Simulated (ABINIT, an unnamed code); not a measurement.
# InSb (F-43m): zone-centre phonons

Aim: the zone-centre modes of InSb (F-43m).

Program: ABINIT 10.8.3. Level of theory: DFT LDA, scalar-relativistic, plane waves, HGH norm-conserving pseudopotentials. Results are calculated unless marked as measured.

### Step 1. The structure

It takes space group F-43m (No. 216, cubic). The conventional cell has a = 6.448 Å, b = 6.448 Å, c = 6.448 Å, α = 90.00°, β = 90.00°, γ = 90.00°. In has 4 Sb at 2.79 Å nearest. Nearest to Sb lie 4 In at 2.79 Å. Farther neighbours are not listed.

### Step 2. Relaxation

The harmonic expansion starts where the forces on the atoms vanish, and stress shifts the frequencies, so cell and atoms are relaxed with tight thresholds.

The starting cell comes from a relaxation made beforehand in the unnamed code (LDA, PseudoDojo NC).

File relax.abi:

```
# relaxation
ionmov 2
optcell 2
ecutsm 0.5
dilatmx 1.08
ntime 40
tolmxf 2.0d-06
tolvrs 1.0d-14
prtwf 0
prtden 0
chksymtnons 0

# basis, mesh and filling
ecut 20.0
ixc 7
ngkpt 8 8 8
nshiftk 1
shiftk 0.0 0.0 0.0
istwfk *1
occopt 7
tsmear 0.01
nband 9
nstep 100
diemac 1000000.0
prtebands 0
prtgsr 0
useylm 1

# cell and atoms
acell 3*1.0 Angstrom
rprim 
    0.0 3.224022186 3.224022186
    3.224022186 0.0 3.224022186
    3.224022186 3.224022186 0.0
ntypat 2
znucl 49 51
natom 2
typat 1 2
xred 
    0.0 0.0 0.0
    0.25 0.25 0.25
pp_dirpath "./pseudo"
pseudos "In.hgh, Sb.hgh"
```

Launch:

```console
OMP_NUM_THREADS=1 mpirun -n 2 abinit relax.abi > relax.log
```

Numbers of over 12 decimals in the logs are rounded to 6 here.

relax.abo, the main output file:

```text
[banners, grids, parts of the stress and lines that vanish by symmetry left out]
- input  file    -> relax.abi
- output file    -> relax.abo
- root for input  files -> relaxi
[...]
Symmetries : space group F-4 3 m (#216); Bravais cF (face-center cubic)
[...]
mpw =        2468          nfft =       64000          nkpt =          29
[...]
== DATASET  1 ==================================================================
[...]
cutoff_energies: {ecut:  20.0, pawecutdg:  -1.0, }
[...]
Exchange-correlation functional for the present dataset will be:
  LDA: Perdew-Wang 92 LSD fit to Ceperley-Alder data - ixc=7
[...]
ETOT  1  -7.662679    -7.663E+00 2.743E-02 1.230E+02
 ETOT  2  -7.683616    -2.094E-02 4.582E-04 6.284E+00
 ETOT  3  -7.684064    -4.481E-04 5.228E-04 7.462E-01
 ETOT  4  -7.684121    -5.646E-05 1.100E-04 1.108E-02
 ETOT  5  -7.684122    -6.020E-07 5.118E-05 9.471E-05
[...]
At SCF step   11       vres2   =  7.35E-16 < tolvrs=  1.00E-14 =>converged.
[...]
sigma(1 1)=  6.95456509E-05  sigma(3 2)=  0.00000000E+00
  sigma(2 2)=  6.95456509E-05  sigma(3 1)=  0.00000000E+00
  sigma(3 3)=  6.95456509E-05  sigma(2 1)=  0.00000000E+00
[...]
convergence: {deltae: -1.243E-14, res2:  7.354E-16, residm:  2.625E-08, diffor: null, }
etotal    :  -7.68412154E+00
[...]
ETOT  1  -7.684301    -7.684E+00 3.048E-04 4.685E-02
[...]
At SCF step    9       vres2   =  1.05E-15 < tolvrs=  1.00E-14 =>converged.
[...]
sigma(1 1)=  6.14272022E-05  sigma(3 2)=  0.00000000E+00
  sigma(2 2)=  6.14272022E-05  sigma(3 1)=  0.00000000E+00
  sigma(3 3)=  6.14272022E-05  sigma(2 1)=  0.00000000E+00
[...]
convergence: {deltae: -6.661E-14, res2:  1.050E-15, residm:  2.621E-11, diffor: null, }
etotal    :  -7.68430662E+00
[...]
ETOT  1  -7.684635    -7.685E+00 7.814E-04 2.286E+00
[...]
At SCF step   10       vres2   =  2.48E-16 < tolvrs=  1.00E-14 =>converged.
[...]
sigma(1 1)= -5.07546632E-06  sigma(3 2)=  0.00000000E+00
  sigma(2 2)= -5.07546632E-06  sigma(3 1)=  0.00000000E+00
  sigma(3 3)= -5.07546632E-06  sigma(2 1)=  0.00000000E+00
[...]
convergence: {deltae:  2.043E-13, res2:  2.479E-16, residm:  2.560E-11, diffor: null, }
etotal    :  -7.68489663E+00
[...]
ETOT  1  -7.684899    -7.685E+00 1.800E-08 1.234E-02
[...]
At SCF step    8       vres2   =  6.11E-15 < tolvrs=  1.00E-14 =>converged.
[...]
sigma(1 1)=  3.21970808E-07  sigma(3 2)=  0.00000000E+00
  sigma(2 2)=  3.21970808E-07  sigma(3 1)=  0.00000000E+00
  sigma(3 3)=  3.21970808E-07  sigma(2 1)=  0.00000000E+00
[...]
convergence: {deltae:  6.040E-14, res2:  6.108E-15, residm:  1.887E-12, diffor: null, }
etotal    :  -7.68490004E+00
[...]
ETOT  1  -7.684900    -7.685E+00 4.341E-09 4.417E-05
[...]
ETOT  6  -7.684900    -1.048E-13 1.651E-13 1.546E-12
 ETOT  7  -7.684900     8.082E-14 2.438E-14 3.348E-15
 At SCF step    7       vres2   =  3.35E-15 < tolvrs=  1.00E-14 =>converged.
[...]
sigma(1 1)=  1.75217472E-09  sigma(3 2)=  0.00000000E+00
  sigma(2 2)=  1.75217472E-09  sigma(3 1)=  0.00000000E+00
  sigma(3 3)=  1.75217472E-09  sigma(2 1)=  0.00000000E+00
[...]
convergence: {deltae:  8.082E-14, res2:  3.348E-15, residm:  2.438E-14, diffor: null, }
etotal    :  -7.68490005E+00
[...]
At Broyd/MD step   5, gradients are converged :
[...]
sigma(1 1)=  1.75217472E-09  sigma(3 2)=  0.00000000E+00
  sigma(2 2)=  1.75217472E-09  sigma(3 1)=  0.00000000E+00
  sigma(3 3)=  1.75217472E-09  sigma(2 1)=  0.00000000E+00
[...]
- sigma(1 1)=  5.15507600E-05  sigma(3 2)=  0.00000000E+00
- sigma(2 2)=  5.15507601E-05  sigma(3 1)=  0.00000000E+00
- sigma(3 3)=  5.15507600E-05  sigma(2 1)=  0.00000000E+00
[...]
fcart     -0.0000000000E+00 -0.0000000000E+00 -0.0000000000E+00
           strten      1.7521747200E-09  1.7521747204E-09  1.7521747200E-09
================================================================================

[key lines of the parts left out:]
pressure_GPa:  -5.1551E-05
Total energy (etotal) [Ha]= -7.68490005492078E+00
```

The job ended after 46 s (2 MPI ranks of Arm Neoverse V2, shared host).

Step by step:

```tsv
step	energy less that of the first step (eV)	largest force (eV/Å)	volume (Å³)
1	0.0000	0.0000	67.02
2	-0.0050	0.0000	66.60
3	-0.0211	0.0000	63.65
4	-0.0212	0.0000	63.86
5	-0.0212	0.0000	63.85
```

```tsv
conventional cell, symmetrised	before	after	change
a (Å)	6.448	6.345	-1.6 %
b (Å)	6.448	6.345	-1.6 %
c (Å)	6.448	6.345	-1.6 %
volume (Å³/atom)	33.51	31.93	-4.7 %
```

The relaxed structure:

```xyz
2
Lattice="0.0000 3.1723 3.1723 3.1723 0.0000 3.1723 3.1723 3.1723 0.0000" Properties=species:S:1:pos:R:3 pbc="T T T"
In    0.0000    0.0000    0.0000
Sb    1.5862    1.5862    1.5862
```

Numbers from this step:

```
volume per atom   : 31.93 Å³
pressure          : -5.16e-5 GPa
gap on the k-mesh : 0.2305 eV
```

The volume changes by -4.7 % from the cell with which this run began.

### Step 3. Self-consistent run for the response

The response is built on these wavefunctions, so the potential is converged far more tightly than an energy would need. Occupations are smeared.

File gs.abi:

```
# ground state
tolvrs 1.0d-16
prtden 1
prtwf 1

# basis, mesh and filling
ecut 20.0
ixc 7
ngkpt 8 8 8
nshiftk 1
shiftk 0.0 0.0 0.0
istwfk *1
occopt 7
tsmear 0.01
nband 9
nstep 100
diemac 1000000.0
prtebands 0
prtgsr 0
useylm 1

# cell and atoms
acell 3*1.0 Angstrom
rprim 
    0.0 3.172323604 3.172323604
    3.172323604 0.0 3.172323604
    3.172323604 3.172323604 0.0
ntypat 2
znucl 49 51
natom 2
typat 1 2
xred 
    0.0 0.0 0.0
    0.25 0.25 0.25
pp_dirpath "./pseudo"
pseudos "In.hgh, Sb.hgh"
```

Launch:

```console
OMP_NUM_THREADS=1 mpirun -n 2 abinit gs.abi > gs.log
```

gs.abo, the main output file:

```text
[banners, grids, parts of the stress and lines that vanish by symmetry left out]
- input  file    -> gs.abi
- output file    -> gs.abo
- root for input  files -> gsi
[...]
Symmetries : space group F-4 3 m (#216); Bravais cF (face-center cubic)
[...]
mpw =        1862          nfft =       46656          nkpt =          29
[...]
== DATASET  1 ==================================================================
[...]
cutoff_energies: {ecut:  20.0, pawecutdg:  -1.0, }
[...]
Exchange-correlation functional for the present dataset will be:
  LDA: Perdew-Wang 92 LSD fit to Ceperley-Alder data - ixc=7
[...]
ETOT  1  -7.665333    -7.665E+00 1.295E-02 8.795E+01
 ETOT  2  -7.684418    -1.909E-02 2.916E-03 4.554E+00
 ETOT  3  -7.684859    -4.405E-04 5.840E-04 4.731E-01
 ETOT  4  -7.684907    -4.813E-05 2.488E-04 5.968E-03
 ETOT  5  -7.684907    -4.341E-07 6.821E-05 5.118E-05
[...]
ETOT 11  -7.684907    -8.349E-14 5.265E-08 3.026E-16
 ETOT 12  -7.684907     1.226E-13 2.993E-08 1.786E-18
 At SCF step   12       vres2   =  1.79E-18 < tolvrs=  1.00E-16 =>converged.
[...]
sigma(1 1)=  8.95978199E-07  sigma(3 2)=  0.00000000E+00
  sigma(2 2)=  8.95978199E-07  sigma(3 1)=  0.00000000E+00
  sigma(3 3)=  8.95978199E-07  sigma(2 1)=  0.00000000E+00
[...]
convergence: {deltae:  1.226E-13, res2:  1.786E-18, residm:  2.993E-08, diffor: null, }
etotal    :  -7.68490720E+00
[...]
sigma(1 1)=  8.95978199E-07  sigma(3 2)=  0.00000000E+00
  sigma(2 2)=  8.95978199E-07  sigma(3 1)=  0.00000000E+00
  sigma(3 3)=  8.95978199E-07  sigma(2 1)=  0.00000000E+00
[...]
- sigma(1 1)=  2.63605887E-02  sigma(3 2)=  0.00000000E+00
- sigma(2 2)=  2.63605887E-02  sigma(3 1)=  0.00000000E+00
- sigma(3 3)=  2.63605887E-02  sigma(2 1)=  0.00000000E+00
[...]
fcart     -0.0000000000E+00 -0.0000000000E+00 -0.0000000000E+00
           strten      8.9597819889E-07  8.9597819889E-07  8.9597819889E-07
================================================================================

[key lines of the parts left out:]
pressure_GPa:  -2.6361E-02
```

It took 8.7 s on 2 MPI ranks.

This step gave:

```
pressure          : -0.02636 GPa
gap on the k-mesh : 0.2302 eV
```

The cell stands at -0.026 GPa, close enough for phonons.

### Step 4. Zone-centre response

At q = 0 one unit cell holds all displacements. The response is solved for single atoms along the cell's directions, and symmetry skips those that follow from others. The crystal is treated as a metal, which screens a static field, so no field response is asked.

File dfpt_gamma.abi:

```

# common to the responses
getwfk_filepath "gso_WFK"
kptopt 2
nqpt 1
qpt 0.0 0.0 0.0
asr 0
chneut 0

# displacements
rfphon 1
rfatpol 1 2
rfdir 1 1 1
tolvrs 1.0d-10
prtwf 0

# basis, mesh and filling
ecut 20.0
ixc 7
ngkpt 8 8 8
nshiftk 1
shiftk 0.0 0.0 0.0
istwfk *1
occopt 7
tsmear 0.01
nband 9
nstep 100
diemac 1000000.0
prtebands 0
prtgsr 0
useylm 1

# cell and atoms
acell 3*1.0 Angstrom
rprim 
    0.0 3.172323604 3.172323604
    3.172323604 0.0 3.172323604
    3.172323604 3.172323604 0.0
ntypat 2
znucl 49 51
natom 2
typat 1 2
xred 
    0.0 0.0 0.0
    0.25 0.25 0.25
pp_dirpath "./pseudo"
pseudos "In.hgh, Sb.hgh"
```

Launch:

```console
OMP_NUM_THREADS=1 mpirun -n 2 abinit dfpt_gamma.abi > dfpt_gamma.log
```

dfpt_gamma.abo, the main output file:

```text
[banners, grids, parts of the stress and lines that vanish by symmetry left out]
- input  file    -> dfpt_gamma.abi
- output file    -> dfpt_gamma.abo
- root for input  files -> dfpt_gammai
- root for output files -> dfpt_gammao

 Symmetries : space group F-4 3 m (#216); Bravais cF (face-center cubic)
================================================================================
 Values of the parameters that define the memory need of the present run (RF).
     intxc =       0      iscf =       7    lmnmax =      14     lnmax =       6
     mgfft =      36  mpssoang =       3    mqgrid =    3001     natom =       2
  nloc_mem =       1    nspden =       1   nspinor =       1    nsppol =       1
      nsym =      24    n1xccc =       0    ntypat =       2    occopt =       7
   xclevel =       1
-    mband =           9        mffmem =           1         mkmem =         130
-   mkqmem =         130        mk1mem =         130           mpw =        1862
      nfft =       46656          nkpt =         260
- my_mband =           9
================================================================================
================================================================================

--------------------------------------------------------------------------------
------------- Echo of variables that govern the present computation ------------
--------------------------------------------------------------------------------
-
- outvars: echo of selected default values
-   iomode0 =  0 , fftalg0 =312 , wfoptalg0 =  0
-
- outvars: echo of global parameters not present in the input file
-  max_nthreads =    1
-
 -outvars: echo values of preprocessed input variables
 [... echo left out ...]
================================================================================

 chkinp: Checking input parameters for consistency.

[...]
== DATASET  1 ==================================================================
-   mpi_nproc: 2, omp_nthreads: 1 (-1 if OMP is not activated)

--- !DatasetInfo
iteration_state: {dtset: 1, }
dimensions: {natom: 2, nkpt: 260, mband: 9, nsppol: 1, nspinor: 1, nspden: 1, mpw: 1862, }
cutoff_energies: {ecut:  20.0, pawecutdg:  -1.0, }
electrons: {nelect:   8.00000000E+00, charge:   0.00000000E+00, occopt:   7.00000000E+00, tsmear:   1.00000000E-02, }
meta: {optdriver: 1, rfphon: 1, }
...

 mkfilename: getwfk from: gso_WFK

 Exchange-correlation functional for the present dataset will be:
  LDA: Perdew-Wang 92 LSD fit to Ceperley-Alder data - ixc=7
 Citation for XC functional:
  J.P.Perdew and Y.Wang, PRB 45, 13244 (1992)

 Real(R)+Recip(G) space primitive vectors, cartesian coordinates (Bohr,Bohr^-1):
 R(1)=  0.0000000  5.9948228  5.9948228  G(1)= -0.0834053  0.0834053  0.0834053
 R(2)=  5.9948228  0.0000000  5.9948228  G(2)=  0.0834053 -0.0834053  0.0834053
 R(3)=  5.9948228  5.9948228  0.0000000  G(3)=  0.0834053  0.0834053 -0.0834053
 Unit cell volume ucvol=  4.3088269E+02 bohr^3
 Angles (23,13,12)=  6.00000000E+01  6.00000000E+01  6.00000000E+01 degrees
 setup1 : take into account q-point for computing boxcut.

 getcut: wavevector=  0.0000  0.0000  0.0000  ngfft=  36  36  36
         ecut(hartree)=     20.000   => boxcut(ratio)=   2.10926

--- Pseudopotential description ------------------------------------------------
- pspini: atom type   1  psp file is ./pseudo/In.hgh

- pspini: atom type   2  psp file is ./pseudo/Sb.hgh

   3.98421509E+02                                ecore*ucvol(ha*bohr**3)
--------------------------------------------------------------------------------

 ==>  initialize data related to q vector <==

 The list of irreducible perturbations for this q vector is:
    1)    idir= 1    ipert=   1
    2)    idir= 1    ipert=   2

[...]
The perturbation idir=   2  ipert=   1 is
 symmetric of a previously calculated perturbation.
 So, its SCF calculation is not needed.

 The perturbation idir=   3  ipert=   1 is
 symmetric of a previously calculated perturbation.
 So, its SCF calculation is not needed.

 The perturbation idir=   2  ipert=   2 is
 symmetric of a previously calculated perturbation.
 So, its SCF calculation is not needed.

 The perturbation idir=   3  ipert=   2 is
 symmetric of a previously calculated perturbation.
 So, its SCF calculation is not needed.

--------------------------------------------------------------------------------
 Perturbation wavevector (in red.coord.)   0.000000  0.000000  0.000000
 Perturbation : displacement of atom   1   along direction   1
 Found     2 symmetries that leave the perturbation invariant.

[...]
dfpt_looppert : total number of electrons, from k and k+q
  fully or partially occupied states are    8.000000E+00 and    8.000000E+00.
 Initialisation of the first-order wave-functions :
  ireadwf=   0

--- !BeginCycle
iteration_state: {dtset: 1, }
solver: {iscf: 7, nstep: 100, nline: 4, wfoptalg: 0, }
tolerances: {tolvrs: 1.00E-10, }
...

     iter   2DEtotal(Ha)        deltaE(Ha) residm    vres2
-ETOT  1   7.141561     -3.524E+01 2.041E-01 6.112E+03
 ETOT  2   5.420506     -1.721E+00 2.352E-03 3.423E+02
 ETOT  3   5.326637     -9.387E-02 2.211E-04 4.936E+00
 ETOT  4   5.325596     -1.041E-03 1.553E-05 1.238E-01
 ETOT  5   5.325575     -2.133E-05 5.001E-07 2.015E-03
[...]
At SCF step    9       vres2   =  8.70E-11 < tolvrs=  1.00E-10 =>converged.
[...]
Mean square residual over all n,k,spin=   10.873E-16; max=  19.284E-14

 Thirteen components of 2nd-order total energy (hartree) are
 1,2,3: 0th-order hamiltonian combined with 1st-order wavefunctions
     kin0=   3.50618073E+01 eigvalue=   2.36414943E+00  local=  -1.03902877E+01
 4,5,6: 1st-order hamiltonian combined with 1st and 0th-order wfs
 loc psp =  -2.38415623E+01  Hartree=   4.77317803E+00     xc=  -3.41653172E+00
 note that "loc psp" includes a xc core correction that could be resolved
 7,8,9: eventually, occupation + non-local contributions
    edocc=   3.00360211E+00     enl0=   5.66114333E+00   enl1=  -5.02725589E+01
 1-9 gives the relaxation energy (to be shifted if some occ is /=2.0)
   erelax=  -3.70570604E+01
 10,11,12 Non-relaxation  contributions : frozen-wavefunctions and Ewald
 fr.local=   4.46985764E+00 fr.nonlo=   2.74317579E+01  Ewald=   1.04810192E+01
 13,14 Frozen wf xc core corrections (1) and (2)
 frxc 1  =   0.00000000E+00  frxc 2 =   0.00000000E+00
 Resulting in :
 2DEtotal=    0.5325574356E+01 Ha. Also 2DEtotal=    0.144916260779E+03 eV
    (2DErelax=   -3.7057060407E+01 Ha. 2DEnonrelax=    4.2382634763E+01 Ha)
    (  non-var. 2DEtotal :    5.3255741497E+00 Ha)

[...]
Perturbation wavevector (in red.coord.)   0.000000  0.000000  0.000000
 Perturbation : displacement of atom   2   along direction   1
 Found     2 symmetries that leave the perturbation invariant.

--------------------------------------------------------------------------------

--------------------------------------------------------------------------------

 dfpt_looppert : total number of electrons, from k and k+q
  fully or partially occupied states are    8.000000E+00 and    8.000000E+00.
 Initialisation of the first-order wave-functions :
  ireadwf=   0

--- !BeginCycle
iteration_state: {dtset: 1, }
solver: {iscf: 7, nstep: 100, nline: 4, wfoptalg: 0, }
tolerances: {tolvrs: 1.00E-10, }
...

     iter   2DEtotal(Ha)        deltaE(Ha) residm    vres2
-ETOT  1   23.540727034009     -1.324E+02 7.195E-01 4.944E+04
[...]
ETOT  9   5.325587     -1.833E-11 3.029E-13 3.303E-10
 ETOT 10   5.325587     -7.105E-13 5.095E-15 2.835E-12

 At SCF step   10       vres2   =  2.83E-12 < tolvrs=  1.00E-10 =>converged.
[...]
Mean square residual over all n,k,spin=   65.970E-18; max=  50.949E-16

 Thirteen components of 2nd-order total energy (hartree) are
 1,2,3: 0th-order hamiltonian combined with 1st-order wavefunctions
     kin0=   1.24120208E+02 eigvalue=   8.32492158E+00  local=  -3.33525322E+01
 4,5,6: 1st-order hamiltonian combined with 1st and 0th-order wfs
 loc psp =  -1.48168122E+02  Hartree=   2.84003193E+01     xc=  -1.53138749E+01
 note that "loc psp" includes a xc core correction that could be resolved
 7,8,9: eventually, occupation + non-local contributions
    edocc=   1.37563462E+01     enl0=   2.47194907E+01   enl1=  -1.53141635E+02
 1-9 gives the relaxation energy (to be shifted if some occ is /=2.0)
   erelax=  -1.50654878E+02
 10,11,12 Non-relaxation  contributions : frozen-wavefunctions and Ewald
 fr.local=   6.89813515E+01 fr.nonlo=   7.65180950E+01  Ewald=   1.04810192E+01
 13,14 Frozen wf xc core corrections (1) and (2)
 frxc 1  =   0.00000000E+00  frxc 2 =   0.00000000E+00
 Resulting in :
 2DEtotal=    0.5325587369E+01 Ha. Also 2DEtotal=    0.144916614893E+03 eV
    (2DErelax=   -1.5065487832E+02 Ha. 2DEnonrelax=    1.5598046569E+02 Ha)
    (  non-var. 2DEtotal :    5.3255873731E+00 Ha)

[...]
---- first-order wavefunction calculations are completed ----

 ==> Compute Derivative Database <==

 [... matrices left out ...]
  Phonon wavevector (reduced coordinates) :  0.00000  0.00000  0.00000
 Phonon energies in Hartree :
   1.096969E-06  1.096970E-06  1.096972E-06  8.293649E-04  8.293649E-04
   8.293649E-04
 Phonon frequencies in cm-1    :
-  2.407569E-01  2.407570E-01  2.407576E-01  1.820246E+02  1.820246E+02
-  1.820246E+02

== END DATASET(S) ==============================================================
================================================================================

 -outvars: echo values of variables after computation
            acell      1.8897261259E+00  1.8897261259E+00  1.8897261259E+00 Bohr
           etotal      5.3255873693E+00
            fcart      0.0000000000E+00  0.0000000000E+00  0.0000000000E+00
           strten      0.0000000000E+00  0.0000000000E+00  0.0000000000E+00
================================================================================
```

The job ended after 65 s (2 MPI ranks; 2.2 min of CPU time).

This step gave:

- largest acoustic frequency at the zone centre before the sum rule: 0.24 cm⁻¹
- highest optical zone-centre mode (no LO-TO term): 182.0 cm⁻¹
- lowest optical zone-centre mode: 182.0 cm⁻¹

The acoustic modes at Γ come out as far as 0.2 cm⁻¹ from zero, where they should vanish, a small numerical error.

[end of part 1 of 2]

[Host names and launcher messages were left out of these logs when they were recorded.]

[Logs are printed without paths, hosts, clocks, repeated set-up lines and the standing remarks that a program may print on its own settings, such as how far it seeks lower states.]

[Hosts, paths, dates, database ids (printed as entryN), source tags and the programs' standing remarks are cut or masked in the printed files.]
